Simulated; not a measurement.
# Charge state −1 of N_i (6-fold void) in Al3GaN4 (Pm), part 2 of 2

Aim: the structure, spin and electronic states of N_i (6-fold void) in Al3GaN4 (Pm) with charge −1. The model is a cell of 96 host atoms with 1 N put in.

Plane-wave PAW DFT, PBEsol; relaxation and single points of a defect supercell at fixed charge in a uniform background.

So far. Step 2 (Geometry, PBEsol): Among the atoms that came to bonding distance: N15–N97 1.47 Å (from 1.86).

## Step 3: Single point on the relaxed structure

Level of this step: plane-wave PAW DFT, PBEsol; single point of a charged defect supercell on the structure relaxed with PBEsol.

Defect states can disperse in a cell of this size, so the energy is taken again at a 2×2×2 shifted mesh, on the relaxed structure. This run also reports how far each state near the gap is spread.

The sampling is now a 2×2×2 shifted mesh.

The input, qm1.point/input.yaml:

```yaml
crystal:
  checkpoint: "../qm1.relax.run"
  host: checkpoint
total_charge: -1
basis:
  ecutwfc: 420
  xc_grid: 2
hamiltonian:
  xc: pbesol
kpoints:
  mp_grid: { grid: [2, 2, 2], shift: [0.5, 0.5, 0.5] }
scf:
  occupations: { method: fermi_dirac, width: 0.01 }
  max_iter: 100
output:
  forces: true
  eigenvalues: true
  charged_corrections:
    epsilon: [4.99, 4.79, 4.8]
    static_epsilon: [9.98, 8.63, 8.67]
    defect_position: [0.408744, 0.288057, 0.022429]
  eigenstates: { localisation: true }
  populations: true
  band_densities: [{ bands: [v1, v1] }, { bands: [c1, c1] }]
  write_density: true
  write_potential: true
  volumetric_format: npy
  elf: true
checkpoint:
  read: "../qm1.relax.run"
  write: "../qm1.point.run"
  compress: false
  write_wavefunctions: false
  write_every: 100000
```

Run with:

```bash
$ dft run input.yaml --threads 4 --pin off --max-ram 14131MiB --backend cpu --events-out ev --progress --plain --runs-dir out
```

Numbers of over 12 decimals in the logs are rounded to 6 here.

The program printed:

```text
[...]
crystal.checkpoint: the structure is that of <dir>, a `relax` run, at its step 18: its result, under pbesol at a charge of -1 e; 97 atoms read, 0 with a starting moment; crystal.structure_sha256 for this input is
[...]
Crystal: 97 atoms, lattice volume = 1026.364 Å³
Basis set: ecut = 420 eV, 20007 PW (Γ), exchange–correlation on 144×128×150 points (8 copies of the dense FFT grid, shifted against one another)
Bands: 352, of which v1, the nominal top of the filled ones, is band 255 counted from 1 (254 counted from 0)
Symmetry: 1 space group operations
[...]
k-points: 4 of 8 (time reversal used)
[...]
SCF iter   6: F=-82452.637990 eV  HF=-82452.637990 eV  |F-HF|=1.72e-9  |Δ(HF+E_count)|=   1.24e-8  Δρ=4.30e-7  dr2=1.76e-9  ethr=2.36e-12  ⟨swp⟩=7.8  Hψ=8177  notcnv=0
SCF 1 converged in 6 iterations: F = -82452.637990 eV  dr2 = 1.76e-9
[...]
SCF converged after 6 iterations
Free energy (F): -82452.637990 eV
[...]
Internal energy: -82452.637990 eV  (E = F + TS)
E sigma→0 (E₀):  -82452.637990 eV
Fermi energy:    10.833818 eV
[...]
--- Forces (eV/Å), atoms counted from 1 ---
  atom   1  Al    -0.00393568     0.00934895     0.00102740
  atom   2  Al    -0.00128932    -0.00176968    -0.00097463
  [... 12 atoms left out ...]
  atom  15  N     -0.00630082    -0.00977912    -0.00385891
  [... 8 atoms left out ...]
  atom  24  N     -0.00470068    -0.00299335     0.00760176
  [... 6 atoms left out ...]
  atom  31  N      0.00473138    -0.01246091     0.00278857
  [... 22 atoms left out ...]
  atom  54  N     -0.00487867     0.00316081    -0.00033570
  [... 3 atoms left out ...]
  atom  58  Al    -0.00767744    -0.00340191    -0.00087463
  [... 8 atoms left out ...]
  atom  67  Al     0.00051623     0.00331529     0.00531161
  [... 2 atoms left out ...]
  atom  70  N      0.00354026    -0.00020017    -0.00146419
  [... 3 atoms left out ...]
  atom  74  Al     0.00009293     0.00282376    -0.00123561
  [... 22 atoms left out ...]
  atom  97  N      0.01405183     0.00423000    -0.00593988
  max |Σ_I F_I| component: 9.47e-5 eV/Å
[...]
F Makov-Payne    = n/a  (the rows are of the electrons' constant alone; dft place-levels tells what screens the charge)
[...]
--- Band table (eV) ---
[...]
[... further k-points left out ...]
--- Löwdin populations: 97 sites ---
  site symbol       q [e]
     0     Al      1.8864
     1     Al      1.9169
  [... 12 atoms left out ...]
    14      N      5.5489
  [... 8 atoms left out ...]
    23      N      5.9367
  [... 6 atoms left out ...]
    30      N      5.8591
  [... 22 atoms left out ...]
    53      N      6.0065
  [... 3 atoms left out ...]
    57     Al      1.9424
  [... 8 atoms left out ...]
    66     Al      1.9228
  [... 2 atoms left out ...]
    69      N      6.0063
  [... 3 atoms left out ...]
    73     Al      1.9171
  [... 22 atoms left out ...]
    96      N      5.7344
  spilling = 0.005660 (of n_electrons = 510.000000)
--- Band densities, each state counted as filled ---
  window                                       electrons  max residual (eV)  cut levels
  bands: [v1, v1]                               2.000000             2.3e-9           0
  bands: [c1, c1]                               2.000000             8.2e-6           0
```

Elapsed: 70 s, on 4 threads of Intel Xeon Platinum 8488C (Sapphire Rapids), shared host; peak memory 6.2 GiB.

Under PBEsol at a 2×2×2 shifted mesh the largest force component on this structure is 0.01 eV/Å.

From eigenstates.tsv, first k-point; energies on the run's zero. The participation number counts the atoms that a state is spread over, of 97; bands count from 0.

```csv
spin,band,energy (eV),occupation,participation,largest share on,share
both,249,7.399,2.00,45.1,N63,0.08
both,250,7.431,2.00,40.8,N54,0.07
both,251,7.574,2.00,48.6,N63,0.06
both,252,7.605,2.00,44.3,N63,0.07
both,253,9.110,2.00,5.0,N15,0.35
both,254,9.648,2.00,3.7,N97,0.49
both,255,12.009,0.00,85.0,N63,0.02
both,256,12.533,0.00,84.0,Al35,0.02
both,257,12.718,0.00,81.7,Ga28,0.03
both,258,12.838,0.00,80.0,Ga28,0.03
both,259,12.979,0.00,82.2,Ga28,0.03
```

Under PBEsol at the first k-point of a 2×2×2 shifted mesh, the highest filled state is spread over 4 of 97 atoms, and the lowest empty one, 2.36 eV above it, is spread over 85 of 97 atoms.

Löwdin populations of the atoms near the centre, and their excess over far atoms of the same element, which can also hold differences between inequivalent host sites (the log counts sites from 0):

```csv
atom,distance from the centre (Å),electrons,excess
N97,1.36,5.734,-0.214
Al67,1.85,1.923,0.003
Al58,1.96,1.942,0.023
N24,1.98,5.937,-0.012
Al1,2.12,1.886,-0.033
N54,2.19,6.006,0.058
Al74,2.45,1.917,-0.003
N31,2.47,5.859,-0.090
```

Smooth density of the highest filled band in the ac plane at fractional y = 0.288, through the centre, with atoms of N and Al and Ga within 0.45 Å of it.

Values in units of 1e-2 Å⁻³, 13 rows by 16 columns, each cell a mean:
```
0.0 0.0 0.4 1.1 0.8 5.9 8.1 3.4 0.6 0.0 0.0 0.0 0.0 0.0 0.0 0.0
0.4 1.1 0.8 4.3 3.0 0.5 1.2 0.5 0.9 0.8 0.0 0.0 0.0 0.0 0.0 0.0
0.3 1.3 0.2 1.3 1.5 0.4 0.0 0.1 0.6 0.3 0.2 0.1 0.0 0.0 0.1 0.2
0.0 0.1 0.0 0.1 0.2 0.2 0.0 0.0 0.0 0.1 0.1 0.0 0.1 0.1 0.0 0.1
0.0 0.0 0.0 0.0 0.2 0.3 0.0 0.0 0.0 0.0 0.0 0.0 0.1 0.1 0.1 0.0
0.0 0.0 0.0 0.0 0.0 0.0 0.0 0.0 0.0 0.0 0.0 0.0 0.1 0.0 0.0 0.0
0.0 0.0 0.0 0.0 0.0 0.0 0.0 0.0 0.0 0.0 0.0 0.0 0.0 0.0 0.0 0.0
0.0 0.0 0.0 0.0 0.0 0.0 0.0 0.0 0.0 0.0 0.0 0.0 0.0 0.0 0.0 0.0
0.0 0.1 0.0 0.1 0.1 0.1 0.0 0.0 0.0 0.0 0.0 0.0 0.0 0.0 0.0 0.0
0.0 0.0 0.0 0.2 0.3 0.1 0.0 0.0 0.0 0.0 0.0 0.0 0.0 0.0 0.0 0.0
0.0 0.0 0.0 0.0 0.7 1.5 0.2 0.0 0.1 0.2 0.1 0.0 0.0 0.0 0.0 0.0
0.0 0.0 0.0 0.1 0.5 0.8 0.4 0.3 0.1 0.3 0.2 0.0 0.0 0.0 0.0 0.0
0.0 0.0 0.0 0.0 0.9 4.3 5.1 2.4 0.5 0.0 0.1 0.0 0.0 0.0 0.0 0.0
```
Columns run along a (10.1 Å), rows up along c (10.8 Å). Atoms in or near the plane, at fractional coordinates: N at (0.06, 0.34), Al at (0.50, 0.17), Ga at (0.75, 0.33), N at (0.56, 0.33), Al at (0.50, 0.67), Ga at (0.76, 0.83), N at (0.56, 0.83), N at (0.81, 0.66).

Smooth density of the lowest empty band in the ac plane at fractional y = 0.288, through the centre, with atoms of N and Al and Ga within 0.45 Å of it.

Ten even steps from '_' (0.02 × 1e-2 Å⁻³) to '@' (1.36 × 1e-2 Å⁻³), each cell a mean:
```
....______......__________________....::::....__....::::
..__________....____________________..::::::..____......
________________........______..::____::--::..........__
__::::__________..........__..++@@--__::--..::::....____
__....____................____==##--__::------::....____
__________....________......____..____..::::..__________
________________....____....________________....________
______..______::**++..____________________::%%**..______
______________..==--..__..________________::++==..______
__________..__________....__________________________....
________....................__________......____....::..
..______..::::::........::..________..............::::::
..______..::::....__....::....______....::........::::::
________..::::..______......________..::::....__........
__::::____::::............____::::____::::::..........__
..++**::__..::............__..**@@::__..::..::::....____
__::--____..::............____--++..__::--::::::....____
__________....__________....__________..::..____________
________..______--::____....________________::::________
______________::**++..____________________::**++..______
______________..::::______________________..--::..______
__________________________________________________......
__________....________________________............::::..
..________......____________________....::........::::::
```
Columns run along a (10.1 Å), rows up along c (10.8 Å). Atoms in or near the plane, at fractional coordinates: N at (0.06, 0.34), Al at (0.50, 0.17), Ga at (0.75, 0.33), N at (0.56, 0.33), Al at (0.50, 0.67), Ga at (0.76, 0.83), N at (0.56, 0.83), N at (0.81, 0.66).

Valence density in the ac plane at fractional y = 0.288, through the centre, with atoms of N and Al and Ga within 0.45 Å of it. It is the smooth field of the valence electrons, not physical close to the nuclei.

Ten steps, logarithmic in the rise over the least value, from '0' (0.1 e/Å³) to '9' (6.8 e/Å³), each cell a mean:
```
1110001112221111100011221000
2321122222221223321123332111
5543234432101245543356542113
6764357752001357764479842124
6664357752101357754478742124
4543234443211245532234432113
2321113455422123211134554322
1121013577642111211136776421
2322113577542122221246775421
3332112455422233321134554222
2221101222100122211112221101
1110000111000011100001110000
1110001222100011100011211001
3332123333211233321123332112
5664346653212356543356532123
6775458974212467754589742124
5665346753101357654478631113
4443223443211244432244432112
2221113566432122211134554321
1121113677642111211135776421
2332123566532112321135775421
3332112344321123321123443212
2221001122111122221012221001
1110000012211111100001110000
```
Columns run along a (10.1 Å), rows up along c (10.8 Å). Atoms in or near the plane, at fractional coordinates: N at (0.06, 0.34), Al at (0.50, 0.17), Ga at (0.75, 0.33), N at (0.56, 0.33), Al at (0.50, 0.67), Ga at (0.76, 0.83), N at (0.56, 0.83), N at (0.81, 0.66).

## Step 4: What came out

```
charge                                                                 : −1
total moment                                                           : none, the run has no spin polarisation
energy gained in the first finished relaxation of this state as set up : 7.74 eV, from the start as set up
largest displacement from the places given at the start                : 1.36 Å
neighbours of N97                                                      : N 1.47, Al 1.76, Al 1.78, N 2.58, Ga 2.63, Ga 2.63 Å
correction by place-levels, image charge and alignment (PBEsol)        : 0.11 eV
highest filled state at the first k-point                              : spread over 4 of 97 atoms
lowest empty state at the first k-point                                : 2.36 eV above it, spread over 85 of 97 atoms
```

At charge −1 the cell relaxes by 7.74 eV from its start (a figure that depends in part on that start) in its first finished relaxation; after the last one (PBEsol) atoms stand up to 1.36 Å from the places given at the start; at the first k-point the highest filled state is spread over 4 of 97 atoms and the lowest empty one lies 2.36 eV above it. place-levels (PBEsol) holds charge −1 at 0 μB (lowest) and 2 μB (2.42 eV over the lowest), and puts (0/−1) at 2.07 eV and (−1/−2) at 4.81 eV (no change of the lowest state) above the valence top, with a gap of 3.48 eV. The energy fell by 7.740 eV from the randomly displaced start; against the sites as typed, N97 ends farthest off, by 1.36 Å. N97 ends 1.36 Å from where it was put, so the defect's name tells the start alone. Against a neutral run at the same places, place-levels reads the difference in charge as narrow (1.13 Å where it is widest against the cell, wide from 1.75 Å); the carrier so read can be that of either run. Keep in mind: PBEsol makes the gap too small and tends to spread out bound carriers.

[Logs are printed without paths, hosts, clocks, repeated set-up lines and the standing remarks that a program may print on its own settings, such as how far it seeks lower states.]

[Hosts, paths, dates, database ids (printed as entryN), source tags and the programs' standing remarks are cut or masked in the printed files.]

[A defect's name tells the site on which it was built; relaxed atoms can leave that site.]

[For some hosts the program warned that the k-mesh of the response run may be too coarse for force constants and the static dielectric constant; such warnings are not shown here.]
